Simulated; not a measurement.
## BaMn2Sb2: parallel and opposed starts

A self-consistent run ends on one state, which hangs on the start. Several orders of BaMn2Sb2 are therefore started and their energies compared.

Calculated with an electronic-structure code; PBEsol; plane-wave spin-polarised DFT, collinear, default PAW files, self-consistent single point.

In doubt: warnings of the run leave room for a lower electronic state, so energies may not be the lowest and differences between runs may mislead.

### Step 1. The starting structure

It takes space group I4/mmm (No. 139, tetragonal). The conventional cell has a = 4.530 Å, b = 4.530 Å, c = 12.944 Å, α = 90.00°, β = 90.00°, γ = 90.00°. Nearest to Ba lie 8 Sb at 3.66 Å and 8 Mn at 3.95 Å. Mn has 4 Sb at 2.70 Å and 4 Mn at 3.20 Å and 4 Ba at 3.95 Å nearest. Sb has 4 Mn at 2.70 Å and 1 Sb at 3.53 Å and 4 Ba at 3.66 Å nearest. Farther neighbours are not listed.

### Step 2. Order 1, typed as ferro ++

The first start has every moment pointing the same way.

The input, input.yaml:

```yaml
crystal:
  lattice:
    - [-2.265153, 2.265153, 6.471912]
    - [2.265153, -2.265153, 6.471912]
    - [2.265153, 2.265153, -6.471912]
  atoms:
    - { symbol: Ba, position: [0.0, 0.0, 0.0] }
    - { symbol: Mn, position: [0.75, 0.25, 0.5], spin: 3.5 }
    - { symbol: Mn, position: [0.25, 0.75, 0.5], spin: 3.5 }
    - { symbol: Sb, position: [0.636233, 0.636233, 0.0] }
    - { symbol: Sb, position: [0.363767, 0.363767, 0.0] }
magnetization:
  spin_polarized: true
kpoints:
  mp_grid: { grid: [10, 10, 10] }
hamiltonian:
  xc: pbesol
scf:
  occupations: { method: fermi_dirac, width: 0.1 }
checkpoint:
  write: ground.run
  compress: false
  write_wavefunctions: false
  write_every: 100000
```

Launch:

```console
$ dft run input.yaml --threads 4 --pin off --max-ram 15360MiB --backend cpu --events-out ev --progress --plain --runs-dir out
```

Numbers of over 12 decimals in the logs are rounded to 6 here.

Output:

```text
basis.fft_grid_basis auto: the FFT boxes are laid along the combinations [[1, 0, 1], [0, 1, 1], [0, 0, 1]] of the cell's own vectors, 4.530, 4.530 and 7.221 Å long. The dense box has 32×32×50 points. Along the cell's own vectors, as sized, it would have 50×50×50, 2.44 times as many. Of the 16 symmetry operations that the crystal satisfies within crystal.symmetry.tolerance (time reversal apart; of a slab, those that k [...]
Engine: dft, aarch64-unknown-linux-gnu
Pseudopotentials: kind: paw
Pseudopotential: Ba, paw, valence charge 10, recommended cutoff 420 eV (normal), Ba.paw
Pseudopotential: Mn, paw, valence charge 15, recommended cutoff 420 eV (normal), Mn.paw
Pseudopotential: Sb, paw, valence charge 15, recommended cutoff 420 eV (normal), Sb.paw
Functional definition: PBEsol
  exchange = pbesol_x
  correlation = pbesol_c
Crystal: 5 atoms, lattice volume = 132.827 Å³
Basis set: ecut = 420 eV, 2573 PW (Γ), FFT grids on a1+a3, a2+a3, a3
Bands: 47, of which v1, the nominal top of the filled ones, is band 35 counted from 1 (34 counted from 0)
Symmetry: 16 space group operations
Space group: I4/mmm (ITA 139), of the structure as read, at distance tolerance 5.1e-5 Å
Magnetic group: BNS 139.531 (UNI 1191), of the structure as read, at distance tolerance 5.1e-5 Å
k-points: 102 of 1000
Non-local potential: Ba, projectors of the file, l = 0: 3, l = 1: 2, l = 2: 2, l = 3: 2
Non-local potential: Mn, projectors of the file, l = 0: 3, l = 1: 2, l = 2: 3, l = 3: 1
Non-local potential: Sb, projectors of the file, l = 0: 2, l = 1: 2, l = 2: 2, l = 3: 2
PAW form: soft (Blöchl's): semilocal exchange-correlation on the pseudo side does not see the compensation charge
PAW frozen core: Ba, regenerated for the run's functional, and the local potential with it (the file was generated under x = pbe(κ = 0.804, μ = 0.219515), c = pbe(β = 0.066725))
PAW frozen core: Mn, regenerated for the run's functional, and the local potential with it (the file was generated under x = pbe(κ = 0.804, μ = 0.219515), c = pbe(β = 0.066725))
PAW frozen core: Sb, regenerated for the run's functional, and the local potential with it (the file was generated under x = pbe(κ = 0.804, μ = 0.219515), c = pbe(β = 0.066725))
PAW one-centre angular grid: Ba, 194 points (default); XC on 64 Gauss nodes
PAW one-centre angular grid: Mn, 590 points (default); XC on 64 Gauss nodes
PAW one-centre angular grid: Sb, 590 points (default); XC on 64 Gauss nodes
Initial density: superposition of atomic densities (chi_scale 0.1, normalization cell, long waves kept (reshape's long-wave potential 0.01 eV rms))
Starting moments: Σ|m| = 7 μB on 2 of 5 sites
Initial wavefunctions: pseudopotential atomic-orbital guess
Functional: x = pbesol(κ = 0.804, μ = 0.123457), c = pbesol(β = 0.046)
SCF iter   1: F=—  HF=-26417.297322 eV  |F-HF|=—  |Δ(HF+E_count)|=         —  Δρ=3.60e-2 (↑3.60e-2 ↓2.01e-2)  dr2=3.64e0  dr2_m=6.11e-1  M=7.621 μB ∫|m|=7.989 μB  β_m=0.30  ethr=3.10e-3  ⟨swp⟩=10.8  Hψ=47466  notcnv=0  defer=17
Mixer restart at iter 1: flushing history
preconditioner: auto → Kerker (q_TF=auto, 2.452 Å⁻¹)  [metal: Δε(μ)=0.008 eV  Ē_g=7.909 eV  σ=0.100 eV  W_gap=0.02  n_scr=32 (ndim 8)  ℏωp=18.2 eV  f_vac=0.000  D(μ)=5.02/eV (n_scr^D=32)]
spin=Collinear: Kerker preconditioning applied to the charge; magnetization (m = ρ↑ − ρ↓) channel mixes plain (no charge-response kernel on spin).
SCF iter   2: F=—  HF=-26417.371508 eV  |F-HF|=—  |Δ(HF+E_count)|=   7.42e-2  Δρ=2.24e-2 (↑2.24e-2 ↓1.38e-2)  dr2=2.01e0  dr2_m=2.10e-1  M=7.551 μB ∫|m|=7.932 μB  β_m=0.57  ethr=3.10e-3  ⟨swp⟩=3.0  Hψ=14010  notcnv=0  defer=166
SCF iter   3: F=—  HF=-26417.552921 eV  |F-HF|=—  |Δ(HF+E_count)|=   1.81e-1  Δρ=5.01e-3 (↑4.13e-3 ↓5.01e-3)  dr2=2.14e-1  dr2_m=1.56e-3  M=7.463 μB ∫|m|=7.881 μB  β_m=0.73  ethr=2.87e-3  ⟨swp⟩=4.5  Hψ=21528  notcnv=0  defer=167
SCF iter   4: F=—  HF=-26417.538732 eV  |F-HF|=—  |Δ(HF+E_count)|=         —  Δρ=6.63e-3 (↑6.63e-3 ↓1.97e-3)  dr2=5.35e-2  dr2_m=9.13e-3  M=7.442 μB ∫|m|=7.873 μB  β_m=0.73  ethr=3.06e-4  ⟨swp⟩=3.6  Hψ=21627  notcnv=0  defer=247
Mixer restart at iter 4: flushing history
SCF iter   5: F=—  HF=-26417.546672 eV  |F-HF|=—  |Δ(HF+E_count)|=   7.94e-3  Δρ=4.28e-3 (↑4.28e-3 ↓1.02e-3)  dr2=3.23e-2  dr2_m=4.01e-3  M=7.517 μB ∫|m|=7.936 μB  β_m=0.60  ethr=7.65e-5  ⟨swp⟩=2.5  Hψ=19424  notcnv=0  defer=248
SCF iter   6: F=—  HF=-26417.534201 eV  |F-HF|=—  |Δ(HF+E_count)|=   1.25e-2  Δρ=1.02e-3 (↑7.52e-4 ↓1.02e-3)  dr2=4.20e-3  dr2_m=8.28e-5  M=7.515 μB ∫|m|=7.933 μB  β_m=0.80  ethr=4.61e-5  ⟨swp⟩=2.0  Hψ=18732  notcnv=0  defer=248
SCF iter   7: F=—  HF=-26417.536827 eV  |F-HF|=—  |Δ(HF+E_count)|=   2.63e-3  Δρ=5.92e-4 (↑5.54e-4 ↓5.92e-4)  dr2=6.31e-4  dr2_m=3.15e-4  M=7.560 μB ∫|m|=7.971 μB  β_m=0.90  ethr=6.00e-6  ⟨swp⟩=2.1  Hψ=18242  notcnv=0  defer=244
SCF iter   8: F=—  HF=-26417.536817 eV  |F-HF|=—  |Δ(HF+E_count)|=   9.31e-6  Δρ=1.69e-4 (↑1.69e-4 ↓1.19e-4)  dr2=1.13e-4  dr2_m=1.91e-6  M=7.567 μB ∫|m|=7.978 μB  β_m=0.90  ethr=9.02e-7  ⟨swp⟩=2.1  Hψ=15453  notcnv=0  defer=244
SCF iter   9: F=—  HF=-26417.536798 eV  |F-HF|=—  |Δ(HF+E_count)|=   1.97e-5  Δρ=1.06e-4 (↑3.65e-5 ↓1.06e-4)  dr2=2.99e-5  dr2_m=2.49e-6  M=7.567 μB ∫|m|=7.978 μB  β_m=0.95  ethr=1.62e-7  ⟨swp⟩=2.0  Hψ=15254  notcnv=0  defer=244
SCF iter  10: F=—  HF=-26417.536803 eV  |F-HF|=—  |Δ(HF+E_count)|=   4.97e-6  Δρ=1.37e-5 (↑1.07e-5 ↓1.37e-5)  dr2=8.16e-7  dr2_m=1.24e-7  M=7.566 μB ∫|m|=7.977 μB  β_m=0.98  ethr=4.28e-8  ⟨swp⟩=2.0  Hψ=13801  notcnv=0  defer=244
SCF iter  11: F=—  HF=-26417.536803 eV  |F-HF|=—  |Δ(HF+E_count)|=   1.47e-7  Δρ=6.65e-6 (↑2.79e-6 ↓6.65e-6)  dr2=1.96e-7  dr2_m=1.39e-8  M=7.566 μB ∫|m|=7.977 μB  β_m=0.99  ethr=1.17e-9  ⟨swp⟩=2.0  Hψ=13999  notcnv=0  defer=244
SCF iter  12: F=—  HF=-26417.536803 eV  |F-HF|=—  |Δ(HF+E_count)|=   3.94e-8  Δρ=3.59e-6 (↑3.59e-6 ↓1.34e-6)  dr2=3.76e-8  dr2_m=2.11e-9  M=7.566 μB ∫|m|=7.977 μB  β_m=0.99  ethr=2.80e-10  ⟨swp⟩=2.0  Hψ=12946  notcnv=0  defer=244
SCF iter  13: F=-26417.536803 eV  HF=-26417.536803 eV  |F-HF|=4.37e-9  |Δ(HF+E_count)|=   4.98e-9  Δρ=1.18e-6 (↑6.36e-7 ↓1.18e-6)  dr2=5.57e-9  dr2_m=1.30e-10  M=7.566 μB ∫|m|=7.977 μB  ethr=5.38e-11  ⟨swp⟩=2.0  Hψ=25568  notcnv=0
SCF 1 converged in 13 iterations: F = -26417.536803 eV  dr2 = 5.57e-9
  greatest PAW one-centre occupation: 1.002 electrons in one spin orbital (limit 2), on the Mn atom at site 2 (counted from 0), in its partial waves of l = 1
WARN: an SCF from antiferromagnetic starting moments (0.00, -3.61, 3.61, 0.00, 0.00 Bohr magnetons, atom by atom) was not made, by what the run has read of turns of its moments that order reads lower: the deck asks for what bars it, or types moments that do (magnetization.spin_polarized, in the input reference, names some of the keys), or the run goes by scf.lower_state_search: light, the default, which as a rule tries one only behind a close that has lost an order of both signs, or on which an open d or half-filled 4f shell of a PAW file has lost a moment that was set nearer to Hund's than to what is left; [rest of the remark cut]
SCF converged after 13 iterations
Magnetization: 7.5663 μB (38.7832 up, 31.2168 down)
Absolute magnetization: 7.9873 μB (∫|ρ↑−ρ↓|, with the PAW one-centre terms)
Spin contamination: 0.2910 ħ² per cell (⟨S²⟩ above its minimum at these occupations)
Per-site moments (μB) at R_I (Å): [(0.041482, 1.508382), (3.565892, 1.114469), (3.565892, 1.114469), (-0.053441, 1.114469), (-0.053441, 1.114469)]
Free energy (F): -26417.536803 eV
Harris-Foulkes:  -26417.536803 eV  (|F-HF|=4.37e-9)
Internal energy: -26417.391041 eV  (E = F + TS)
E sigma→0 (E₀):  -26417.463922 eV
Entropy (-TS):   -0.145762 eV (-29.152 meV/atom)
Fermi energy:    10.563951 eV
--- Per-component energies (eV) ---
  E_band       = -948.962345
  E_kinetic    = 1189.633634
  E_local      = -9379.590237  (includes V_loc(G=0)·N_el)
  E_nonlocal   = 1290.018758
  E_hartree    = 4103.979925
  E_xc         = -664.061966
  E_vxc        = -614.522232  (∫ρ·V_xc dr)
  E_paw        = -16693.966628  (= ΣΔE_a)
  E_vpaw       = -1642.468006  (= ΣTr[D̂ρ^β])
  E_aug_tail   = -0.000026  (compensation charges beyond the density's cutoff)
  E_ewald      = -6264.558950
  E_core_change = 1.154448  (= ΣΔE_core)
  E_smearing   = -0.145762  (= −TS)
  E_closure    = -0.000000  (closes the sum)
  Σ components = -26417.536803   (vs F -26417.536803, Δ=0.00e0)
```

Elapsed: 24 s, on 4 threads of Arm Neoverse V2, shared host; peak memory 1.1 GiB; 89 s of CPU time.

Site moment by atom:

| atom | site moment (μB) |
| --- | --- |
| Ba1 | 0.04 |
| Mn2 | 3.57 |
| Mn3 | 3.57 |
| Sb4 | -0.05 |
| Sb5 | -0.05 |

The run ends ferromagnetic, with moments up to 3.57 μB.

### Step 3. Run 2 (antiferro q=(0,0,1/2) +−−+)

Wavevectors q are in fractions of the reciprocal vectors of the first cell as typed.

Now an order with opposed moments, at the same cutoff and smearing.

This order needs a doubled cell of 10 atoms.

input.yaml, the sections that differ from step 2:

```yaml
crystal:
  lattice:
    - [-2.265153, 2.265153, 6.471912]
    - [2.265153, -2.265153, 6.471912]
    - [4.530306, 4.530306, -12.943824]
  atoms:
    - { symbol: Ba, position: [0.0, 0.0, 0.0] }
    - { symbol: Ba, position: [0.0, 0.0, 0.5] }
    - { symbol: Mn, position: [0.75, 0.25, 0.25], spin: 3.5 }
    - { symbol: Mn, position: [0.75, 0.25, 0.75], spin: -3.5 }
    - { symbol: Mn, position: [0.25, 0.75, 0.25], spin: -3.5 }
    - { symbol: Mn, position: [0.25, 0.75, 0.75], spin: 3.5 }
    - { symbol: Sb, position: [0.636233, 0.636233, 0.0] }
    - { symbol: Sb, position: [0.636233, 0.636233, 0.5] }
    - { symbol: Sb, position: [0.363767, 0.363767, 0.0] }
    - { symbol: Sb, position: [0.363767, 0.363767, 0.5] }
kpoints:
  mp_grid: { grid: [10, 10, 5] }
output:
  write_density: true
  write_potential: true
  elf: true
  volumetric_format: npy
# magnetization, hamiltonian, scf, checkpoint: as in step 2
```

Output:

```text
[...]
Crystal: 10 atoms, lattice volume = 265.655 Å³
Basis set: ecut = 420 eV, 5155 PW (Γ)
Bands: 93, of which v1, the nominal top of the filled ones, is band 70 counted from 1 (69 counted from 0)
Symmetry: 8 space group operations
[...]
k-points: 93 of 500
[...]
Starting moments: Σ|m| = 14 μB on 4 of 10 sites
Starting magnetic order: antiferromagnet; a translation exchanges its spin sublattices: spin-degenerate at every k-point
[...]
SCF iter   1: F=—  HF=-52834.859323 eV  |F-HF|=—  |Δ(HF+E_count)|=         —  Δρ=3.08e-2 (↑3.08e-2 ↓3.08e-2)  dr2=6.59e0  dr2_m=1.50e0  M=0.000 μB ∫|m|=15.979 μB  β_m=0.30  ethr=3.10e-3  ⟨swp⟩=7.3  Hψ=37703  notcnv=0  defer=244
[...]
SCF iter  13: F=-52835.548073 eV  HF=-52835.548073 eV  |F-HF|=6.77e-10  |Δ(HF+E_count)|=   3.20e-9  Δρ=2.55e-7 (↑2.55e-7 ↓2.55e-7)  dr2=8.82e-10  dr2_m=7.97e-12  M=0.000 μB ∫|m|=15.940 μB  ethr=1.61e-11  ⟨swp⟩=11.5  Hψ=38292  notcnv=0
SCF 1 converged in 13 iterations: F = -52835.548073 eV  dr2 = 8.82e-10
[...]
SCF converged after 13 iterations
Magnetization: 0.0000 μB (70.0000 up, 70.0000 down)
Absolute magnetization: 15.9569 μB (∫|ρ↑−ρ↓|, with the PAW one-centre terms)
[...]
Per-site moments (μB) at R_I (Å): [(-7.477550080942212e-16, 1.508382), (7.477550080942212e-16, 1.508382), (3.628854, 1.114469), (-3.628854, 1.114469), (-3.628854, 1.114469), (3.628854, 1.114469), (2.477465997990053e-16, 1.114469), (-2.868420221426742e-16, 1.114469), (-1.3606021776727677e-16, 1.114469), (2.863845691110016e-16, 1.114469)]
Free energy (F): -52835.548073 eV
[...]
Internal energy: -52835.426002 eV  (E = F + TS)
E sigma→0 (E₀):  -52835.487037 eV
Entropy (-TS):   -0.122071 eV (-12.207 meV/atom)
Fermi energy:    10.500606 eV
[...]
--- Band table (eV; the first three rows and the last of 186) ---
  k-point 0 ↑: bands = [... 66 lower, 9.3066, 10.0360, 10.0619, 10.2647, 10.6923, 10.7820, 10.8538, 10.9486, ... 19 higher]
  k-point 1 ↑: bands = [... 66 lower, 9.4580, 9.6895, 10.1737, 10.3003, 10.7586, 10.8412, 11.0154, 11.2371, ... 19 higher]
  k-point 2 ↑: bands = [... 66 lower, 9.2903, 9.3575, 10.4239, 10.4702, 10.9963, 11.0487, 11.2270, 11.4120, ... 19 higher]
  k-point 92 ↓: bands = [... 66 lower, 9.5554, 9.5790, 9.6166, 9.8589, 10.8584, 11.1364, 11.1800, 11.2162, ... 19 higher]
```

Wall time 82 s (4 threads); peak memory 2.9 GiB; 5.2 min of CPU time.

Site moment by atom:

| atom | site moment (μB) |
| --- | --- |
| Ba1 | 0.00 |
| Ba2 | 0.00 |
| Mn3 | 3.63 |
| Mn4 | -3.63 |
| Mn5 | -3.63 |
| Mn6 | 3.63 |
| Sb7 | 0.00 |
| Sb8 | 0.00 |
| Sb9 | 0.00 |
| Sb10 | 0.00 |

The run ends antiferromagnetic, with moments up to 3.63 μB, 47.4 meV an atom below the first run in free energy.

### Step 4. Run 3 (antiferro q=(1/2,1/2,1/2) +−−+)

A self-consistent run from these starting moments shows which magnetic state they lead to.

This order needs a doubled cell of 10 atoms.

This run holds the same structure in another cell (a 7.221 → 14.443 Å, b 7.221 → 12.944 Å, c 14.443 → 4.530 Å, α 143.4 → 90.0°, β 143.4 → 71.7°, γ 52.7 → 26.3°).

input.yaml, the sections that differ from step 3:

```yaml
crystal:
  lattice:
    - [-4.530306, 4.530306, 12.943824]
    - [0.0, 0.0, 12.943824]
    - [0.0, 4.530306, 0.0]
  atoms:
    - { symbol: Ba, position: [0.0, 0.0, 0.0] }
    - { symbol: Ba, position: [0.5, 0.0, 0.0] }
    - { symbol: Mn, position: [0.0, 0.25, 0.5], spin: 3.5 }
    - { symbol: Mn, position: [0.5, 0.25, 0.5], spin: -3.5 }
    - { symbol: Mn, position: [0.5, 0.75, 0.5], spin: -3.5 }
    - { symbol: Mn, position: [0.0, 0.75, 0.5], spin: 3.5 }
    - { symbol: Sb, position: [0.0, 0.636233, 0.0] }
    - { symbol: Sb, position: [0.5, 0.636233, 0.0] }
    - { symbol: Sb, position: [0.0, 0.363767, 0.0] }
    - { symbol: Sb, position: [0.5, 0.363767, 0.0] }
kpoints:
  mp_grid: { grid: [5, 10, 10] }
# magnetization, hamiltonian, scf, checkpoint: as in step 3
# output: removed
```

Output:

```text
[...]
Crystal: 10 atoms, lattice volume = 265.655 Å³
Basis set: ecut = 420 eV, 5195 PW (Γ), FFT grids on a1−a2−a3, a2, a3
Bands: 93, of which v1, the nominal top of the filled ones, is band 70 counted from 1 (69 counted from 0)
Symmetry: 16 space group operations
[...]
k-points: 63 of 500
[...]
Starting moments: Σ|m| = 14 μB on 4 of 10 sites
[...]
Free energy (F): -52835.828137 eV
[...]
Internal energy: -52835.649592 eV  (E = F + TS)
E sigma→0 (E₀):  -52835.738865 eV
Entropy (-TS):   -0.178545 eV (-17.854 meV/atom)
Fermi energy:    10.702834 eV
[...]
[key lines of the parts left out:]
SCF converged after 13 iterations
Magnetization: 0.0000 μB (70.0000 up, 70.0000 down)
```

It took 50 s on 4 threads; peak memory 2.2 GiB.

Site moment by atom:

| atom | site moment (μB) |
| --- | --- |
| Ba1 | 0.00 |
| Ba2 | 0.00 |
| Mn3 | 3.62 |
| Mn4 | -3.62 |
| Mn5 | -3.62 |
| Mn6 | 3.62 |
| Sb7 | 0.00 |
| Sb8 | 0.00 |
| Sb9 | 0.00 |
| Sb10 | 0.00 |

The run ends antiferromagnetic, with moments up to 3.62 μB, 75.5 meV an atom below the first run in free energy.

(Continued in part 2 of 2.)

[Logs and program files are shortened in this print: banners, set-up blocks, solver, clock and traceback lines can be left out without a mark of their own.]

[Logs are printed without paths, hosts, clocks, repeated set-up lines and the standing remarks that a program may print on its own settings, such as how far it seeks lower states.]

[Hosts, paths, dates, database ids (printed as entryN), source tags and the programs' standing remarks are cut or masked in the printed files.]

[Where a cell is said to come from a database of computed structures, the database is the Materials Project.]
